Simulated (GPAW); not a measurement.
## How little is enough? Convergence of the optics of SiC (Moissanite 3C)

Numerical settings are varied one series at a time, to find where the response of SiC (Moissanite 3C) stops changing and what that costs.

Program: GPAW 26.7.0. Level of theory: DFT, PBE, plane-wave PAW (GPAW data sets), scalar-relativistic, RPA, optical limit. Results are calculated unless marked as measured.

Most raw output is cut from this account.

## Step 1: The structure

The structure is cubic, space group F-43m (No. 216). Conventional cell: a = 4.358 Å, b = 4.358 Å, c = 4.358 Å, α = 90.00°, β = 90.00°, γ = 90.00°. Si has 4 C at 1.89 Å nearest. C has 4 Si at 1.89 Å nearest. Farther neighbours are not listed.

Coordinates:

```cif
data_structure
_symmetry_space_group_name_H-M 'P 1'
_symmetry_Int_Tables_number 1
_cell_length_a 3.0816
_cell_length_b 3.0816
_cell_length_c 3.0816
_cell_angle_alpha 60.000
_cell_angle_beta 60.000
_cell_angle_gamma 60.000
_cell_volume 20.69
loop_
_atom_site_label
_atom_site_type_symbol
_atom_site_fract_x
_atom_site_fract_y
_atom_site_fract_z
_atom_site_occupancy
Si1 Si 0.00000 0.00000 0.00000 1
C2 C 0.75000 0.75000 0.75000 1
```

## Step 2: Ground state

First the ground state: is it a metal or has it a gap?

gs.py reads:

```python
from ase import Atoms
from ase.dft.bandgap import bandgap
from gpaw import GPAW, PW, FermiDirac

atoms = Atoms(['Si', 'C'],
              cell=[[0.000000000000, 2.179000000000, 2.179000000000],
                    [2.179000000000, 0.000000000000, 2.179000000000],
                    [2.179000000000, 2.179000000000, 0.000000000000]],
              scaled_positions=[[0.000000000000, 0.000000000000, 0.000000000000],
                                [0.750000000000, 0.750000000000, 0.750000000000]],
              pbc=[True, True, True])
atoms.calc = GPAW(mode=PW(500), xc='PBE', kpts={'size': (9, 9, 9), 'gamma': True},
                  occupations=FermiDirac(0.05), maxiter=150, txt='gs.txt')
print('energy (eV)', atoms.get_potential_energy())
print('Fermi level (eV)', atoms.calc.get_fermi_level())
print('valence electrons', atoms.calc.get_number_of_electrons())
print('gap (eV)', bandgap(atoms.calc, output=None)[0])
print('direct gap (eV)', bandgap(atoms.calc, direct=True, output=None)[0])
atoms.calc.write('gs.gpw')
```

Launch:

```console
> OMP_NUM_THREADS=1 python gs.py
```

It took 5.5 s on 1 thread of Arm Neoverse N1, shared host; peak memory 0.12 GiB.

There is a gap, 1.50 eV on this mesh (points off the mesh can give less), so no carriers' term is needed.

## Step 3: Bands for the response

At the fixed density, many empty bands are solved on the mesh of the response, since the spectrum sums over them.

nscf.py reads:

```python
from ase.dft.bandgap import bandgap
from gpaw import GPAW, FermiDirac

calc = GPAW('gs.gpw').fixed_density(kpts={'size': (14, 14, 14), 'gamma': True}, nbands=29, convergence={'bands': 23},
                                    occupations=FermiDirac(0.001), txt='nscf.txt')
print('gap (eV)', bandgap(calc, output=None)[0])
print('direct gap (eV)', bandgap(calc, direct=True, output=None)[0])
print('top band over the Fermi level (eV)', min(calc.get_eigenvalues(kpt=k)[22] for k in range(len(calc.get_ibz_k_points()))) - calc.get_fermi_level())
calc.write('full.gpw', mode='all')
```

Launch:

```console
> OMP_NUM_THREADS=1 python nscf.py
```

Wall time 34 s (1 thread); peak memory 0.16 GiB.

## Step 4: Dielectric function, RPA

Transitions between filled and empty bands, summed over the zone, give the optical response, so mesh, band count and broadening shape it.

The induced potential is part of this response.

df.py reads:

```python
from gpaw.response.df import DielectricFunction

df = DielectricFunction('full.gpw', frequencies={'type': 'nonlinear', 'domega0': 0.03, 'omega2': 8},
                        ecut=60,
                        eta=0.15,
                        nbands=23,
                        txt='df.txt')
for direction in ['x']:
    df.get_dielectric_function(xc='RPA', direction=direction, filename=f'df_{direction}.csv')
```

Launch:

```console
> OMP_NUM_THREADS=1 python df.py
```

It took 6 s on 1 thread; peak memory 0.2 GiB.

The Im ε, E ∥ x has structure finer than the step of the table below, so its rows give means over 0.5 eV, whole bins alone (the curve runs from 0 to 15.0 eV). Peaks (eV: height): 6.82: 21.9, 8.33: 13.9.

Values under the direct gap are tails of Lorentzian lines. The Im ε, E ∥ x by photon energy; means over each step:

| photon energy (eV) | Im ε, E ∥ x |
| --- | --- |
| 0.5 | 0.0162 |
| 1.0 | 0.0336 |
| 1.5 | 0.0536 |
| 2.0 | 0.0781 |
| 2.5 | 0.111 |
| 3.0 | 0.158 |
| 3.5 | 0.236 |
| 4.0 | 0.407 |
| 4.5 | 1.25 |
| 5.0 | 3.00 |
| 5.5 | 5.90 |
| 6.0 | 9.05 |
| 6.5 | 15.8 |
| 7.0 | 18.6 |
| 7.5 | 9.34 |
| 8.0 | 10.9 |
| 8.5 | 11.9 |
| 9.0 | 8.12 |
| 9.5 | 6.94 |
| 10.0 | 6.34 |
| 10.5 | 5.23 |
| 11.0 | 3.76 |
| 11.5 | 2.67 |
| 12.0 | 2.54 |
| 12.5 | 2.98 |
| 13.0 | 2.10 |
| 13.5 | 1.85 |
| 14.0 | 1.51 |
| 14.5 | 1.41 |

## Step 5: K-mesh of the sum at mesh points

A plain sum over mesh points converges slowly, because sharp features of the joint density of states are sampled at few places.

Edit df.py of step 4 so:

```diff
@@ -5,3 +5,3 @@
                         eta=0.15,
-                        nbands=23,
+                        nbands=17,
                         txt='df.txt')
```

Each run of this series follows a band step on its own mesh, and only the first axis is run.

| k-mesh of the sum at mesh points | electronic dielectric constant ε∞, mean over x, y and z (by symmetry where fewer were run) | against the last (%) | curve against the last (%) | time | memory (GiB) |
| --- | --- | --- | --- | --- | --- |
| 5×5×5 | 7.846 | +16.67 | 56.8 | 6.3 s | 0.19 |
| 7×7×7 | 7.002 | +4.12 | 23.3 | 8.9 s | 0.19 |
| 9×9×9 | 6.789 | +0.95 | 17.9 | 13 s | 0.19 |
| 14×14×14 | 6.725 | +0.00 | 0.0 | 40 s | 0.2 |

The curve's departure is the area between Im ε of a run and of the last, over the area under the last, as far as both reach. Times are for 1 thread of Arm Neoverse N1, shared host, the bands' step included.

The Im ε has structure finer than the step of the table below, so its rows give means over 0.5 eV, whole bins alone (the curve runs from 0 to 15.0 eV). Peaks (eV: height): 5×5×5 5.51: 15.1, 6.44: 50.8, 8.52: 17.8; 9×9×9 6.99: 20.7, 9.09: 12.8; 14×14×14 6.82: 21.9, 8.33: 13.9.

The runs together. Table of Im ε by photon energy; means over each step:

| photon energy (eV) | 5×5×5 | 9×9×9 | 14×14×14 |
| --- | --- | --- | --- |
| 0.5 | 0.0228 | 0.0168 | 0.0162 |
| 1.0 | 0.0474 | 0.0349 | 0.0336 |
| 1.5 | 0.0763 | 0.0557 | 0.0536 |
| 2.0 | 0.113 | 0.0815 | 0.0781 |
| 2.5 | 0.164 | 0.116 | 0.111 |
| 3.0 | 0.243 | 0.168 | 0.158 |
| 3.5 | 0.386 | 0.257 | 0.236 |
| 4.0 | 0.743 | 0.473 | 0.407 |
| 4.5 | 3.27 | 1.73 | 1.25 |
| 5.0 | 6.54 | 3.79 | 3.00 |
| 5.5 | 10.5 | 6.31 | 5.90 |
| 6.0 | 10.6 | 9.58 | 9.05 |
| 6.5 | 37.6 | 14.9 | 15.8 |
| 7.0 | 11.5 | 17.1 | 18.6 |
| 7.5 | 7.81 | 11.0 | 9.34 |
| 8.0 | 4.93 | 7.94 | 10.9 |
| 8.5 | 14.0 | 11.0 | 11.9 |
| 9.0 | 5.04 | 11.5 | 8.12 |
| 9.5 | 4.63 | 7.63 | 6.94 |
| 10.0 | 4.56 | 6.95 | 6.34 |
| 10.5 | 2.83 | 4.12 | 5.23 |
| 11.0 | 2.36 | 3.13 | 3.76 |
| 11.5 | 2.40 | 2.32 | 2.67 |
| 12.0 | 6.26 | 2.35 | 2.54 |
| 12.5 | 4.90 | 2.85 | 2.98 |
| 13.0 | 3.47 | 2.84 | 2.10 |
| 13.5 | 3.56 | 2.01 | 1.85 |
| 14.0 | 1.06 | 1.65 | 1.51 |
| 14.5 | 0.742 | 1.58 | 1.41 |

From 9×9×9 on, the result stays within 1 % of the last run, at 33 % of its time. The curve still moves by 18 % between the last two runs.

## Step 6: Number of bands

Each empty band adds transitions at higher energy and a little to the static response.

Edit df.py of step 5 so:

```diff
@@ -5,3 +5,3 @@
                         eta=0.15,
-                        nbands=17,
+                        nbands=6,
                         txt='df.txt')
```

The other runs of the series differ from it in this setting alone.

| number of bands | electronic dielectric constant ε∞, mean over x, y and z (by symmetry where fewer were run) | against the last (%) | time | memory (GiB) |
| --- | --- | --- | --- | --- |
| 6 bands | 5.957 | -11.43 | 38 s | 0.19 |
| 7 bands | 6.402 | -4.82 | 38 s | 0.19 |
| 10 bands | 6.69 | -0.53 | 38 s | 0.19 |
| 15 bands | 6.715 | -0.15 | 39 s | 0.2 |
| 23 bands | 6.725 | +0.00 | 40 s | 0.2 |

Times are for 1 thread of Arm Neoverse N1, shared host, the bands' step included.

The runs together. Im ε against photon energy; read off at these points:

| photon energy (eV) | 6 bands | 10 bands | 23 bands |
| --- | --- | --- | --- |
| 0.0 | 0 | 0 | 0 |
| 0.2 | 0.00607 | 0.00638 | 0.00641 |
| 0.4 | 0.0122 | 0.0128 | 0.0129 |
| 0.6 | 0.0185 | 0.0194 | 0.0195 |
| 0.8 | 0.0250 | 0.0262 | 0.0264 |
| 1.0 | 0.0318 | 0.0333 | 0.0335 |
| 1.2 | 0.0389 | 0.0409 | 0.0411 |
| 1.4 | 0.0466 | 0.0489 | 0.0491 |
| 1.6 | 0.0549 | 0.0575 | 0.0578 |
| 1.8 | 0.0640 | 0.0669 | 0.0673 |
| 2.0 | 0.0740 | 0.0773 | 0.0778 |
| 2.2 | 0.0852 | 0.0890 | 0.0894 |
| 2.4 | 0.0980 | 0.102 | 0.103 |
| 2.6 | 0.113 | 0.117 | 0.118 |
| 2.8 | 0.130 | 0.135 | 0.136 |
| 3.0 | 0.150 | 0.156 | 0.157 |
| 3.2 | 0.175 | 0.181 | 0.182 |
| 3.4 | 0.206 | 0.212 | 0.214 |
| 3.6 | 0.246 | 0.253 | 0.254 |
| 3.8 | 0.300 | 0.308 | 0.310 |
| 4.0 | 0.380 | 0.389 | 0.392 |
| 4.2 | 0.517 | 0.527 | 0.531 |
| 4.4 | 0.836 | 0.848 | 0.855 |
| 4.6 | 1.53 | 1.55 | 1.57 |
| 4.8 | 2.34 | 2.36 | 2.38 |
| 5.0 | 2.84 | 2.86 | 2.89 |
| 5.2 | 3.72 | 3.74 | 3.78 |
| 5.4 | 4.82 | 4.84 | 4.89 |
| 5.6 | 6.90 | 6.91 | 6.98 |
| 5.8 | 7.49 | 7.47 | 7.54 |
| 6.0 | 8.51 | 8.48 | 8.57 |
| 6.2 | 11.4 | 11.3 | 11.4 |
| 6.4 | 13.8 | 13.7 | 13.8 |
| 6.6 | 17.2 | 17.1 | 17.2 |
| 6.8 | 21.9 | 21.7 | 21.8 |

From 10 bands on, the result stays within 1 % of the last run, at 95 % of its time.

## Step 7: Local-field cutoff

This series holds local fields. The dielectric matrix grows with this cutoff, and its cost grows faster.

df.py reads:

```python
from gpaw.response.df import DielectricFunction

df = DielectricFunction('full.gpw', frequencies={'type': 'nonlinear', 'domega0': 0.03, 'omega2': 8},
                        ecut=10,
                        eta=0.15,
                        nbands=23,
                        txt='df.txt')
for direction in ['x']:
    df.get_dielectric_function(xc='RPA', direction=direction, filename=f'df_{direction}.csv')
```

The other runs of the series differ from it in this setting alone.

| local-field cutoff | electronic dielectric constant ε∞, mean over x, y and z (by symmetry where fewer were run) | against the last (%) | main peak (eV) | curve against the last (%) | time | memory (GiB) |
| --- | --- | --- | --- | --- | --- | --- |
| 10 eV | 7.118 | +9.32 | 6.80 | 13.5 | 40 s | 0.19 |
| 20 eV | 7.118 | +9.32 | 6.80 | 13.5 | 40 s | 0.2 |
| 40 eV | 6.725 | +3.29 | 6.80 | 5.9 | 40 s | 0.2 |
| 60 eV | 6.725 | +3.29 | 6.80 | 5.9 | 40 s | 0.2 |
| 100 eV | 6.513 | +0.04 | 6.84 | 0.0 | 41 s | 0.27 |
| 150 eV | 6.511 | +0.00 | 6.84 | 0.0 | 42 s | 0.29 |

Times are for 1 thread of Arm Neoverse N1, shared host, the bands' step included.

The Im ε has structure finer than the step of the table below, so its rows give means over 0.5 eV, whole bins alone (the curve runs from 0 to 15.0 eV). Peaks (eV: height): 10 eV 6.82: 23.4, 8.27: 16.1; 60 eV 6.82: 21.9, 8.33: 13.9; 150 eV 6.82: 20.0, 8.33: 13.9.

The runs together. The Im ε by photon energy; means over each step:

| photon energy (eV) | 10 eV | 60 eV | 150 eV |
| --- | --- | --- | --- |
| 0.5 | 0.0177 | 0.0162 | 0.0152 |
| 1.0 | 0.0366 | 0.0336 | 0.0315 |
| 1.5 | 0.0584 | 0.0536 | 0.0501 |
| 2.0 | 0.0851 | 0.0781 | 0.0729 |
| 2.5 | 0.121 | 0.111 | 0.103 |
| 3.0 | 0.172 | 0.158 | 0.147 |
| 3.5 | 0.258 | 0.236 | 0.218 |
| 4.0 | 0.447 | 0.407 | 0.375 |
| 4.5 | 1.37 | 1.25 | 1.15 |
| 5.0 | 3.33 | 3.00 | 2.74 |
| 5.5 | 6.59 | 5.90 | 5.31 |
| 6.0 | 10.1 | 9.05 | 8.02 |
| 6.5 | 17.1 | 15.8 | 13.6 |
| 7.0 | 19.7 | 18.6 | 17.9 |
| 7.5 | 10.2 | 9.34 | 9.23 |
| 8.0 | 12.9 | 10.9 | 10.5 |
| 8.5 | 13.2 | 11.9 | 12.2 |
| 9.0 | 9.09 | 8.12 | 8.32 |
| 9.5 | 7.05 | 6.94 | 7.10 |
| 10.0 | 6.47 | 6.34 | 6.44 |
| 10.5 | 5.10 | 5.23 | 5.50 |
| 11.0 | 3.49 | 3.76 | 4.00 |
| 11.5 | 2.55 | 2.67 | 2.78 |
| 12.0 | 2.60 | 2.54 | 2.61 |
| 12.5 | 2.78 | 2.98 | 3.09 |
| 13.0 | 1.94 | 2.10 | 2.23 |
| 13.5 | 1.69 | 1.85 | 1.92 |
| 14.0 | 1.37 | 1.51 | 1.57 |
| 14.5 | 1.31 | 1.41 | 1.46 |

From 100 eV on, the result stays within 1 % of the last run, at 99 % of its time. The whole curve is within 5 % from 100 eV on. The first 2 runs hold no local fields at all, since the cutoff lies under the shortest reciprocal vector.

## Step 8: What came out

* k-mesh of the sum at mesh points: 9×9×9 (6.789, 13 s)
* number of bands: 10 bands (6.690, 38 s)
* local-field cutoff: 100 eV (6.513, 41 s)

What this shows: Settings that hold the static response within 1 %: k-mesh of the sum at mesh points: 9×9×9; number of bands: 10 bands; local-field cutoff: 100 eV. The static response is most sensitive to the k-mesh of the sum at mesh points, where the cheapest run is off by 16.7 %. For the whole curve within 5 %: local-field cutoff: 100 eV. Converging each setting alone doesn't prove that they hold together. Convergence concerns the numerics only. Excitons and phonon-assisted transitions are missing; PBE gaps are as a rule too small, which pulls the onset down and ε∞ up. The sum runs over mesh points, so small or evenly spaced maxima can still be ripples of the mesh.

[Machine, clock and banner lines and Python warnings are left out of the logs.]

[Logs are printed without paths, hosts, clocks, repeated set-up lines and the standing remarks that a program may print on its own settings, such as how far it seeks lower states.]

[Hosts, paths, dates, database ids (printed as entryN), source tags and the programs' standing remarks are cut or masked in the printed files.]
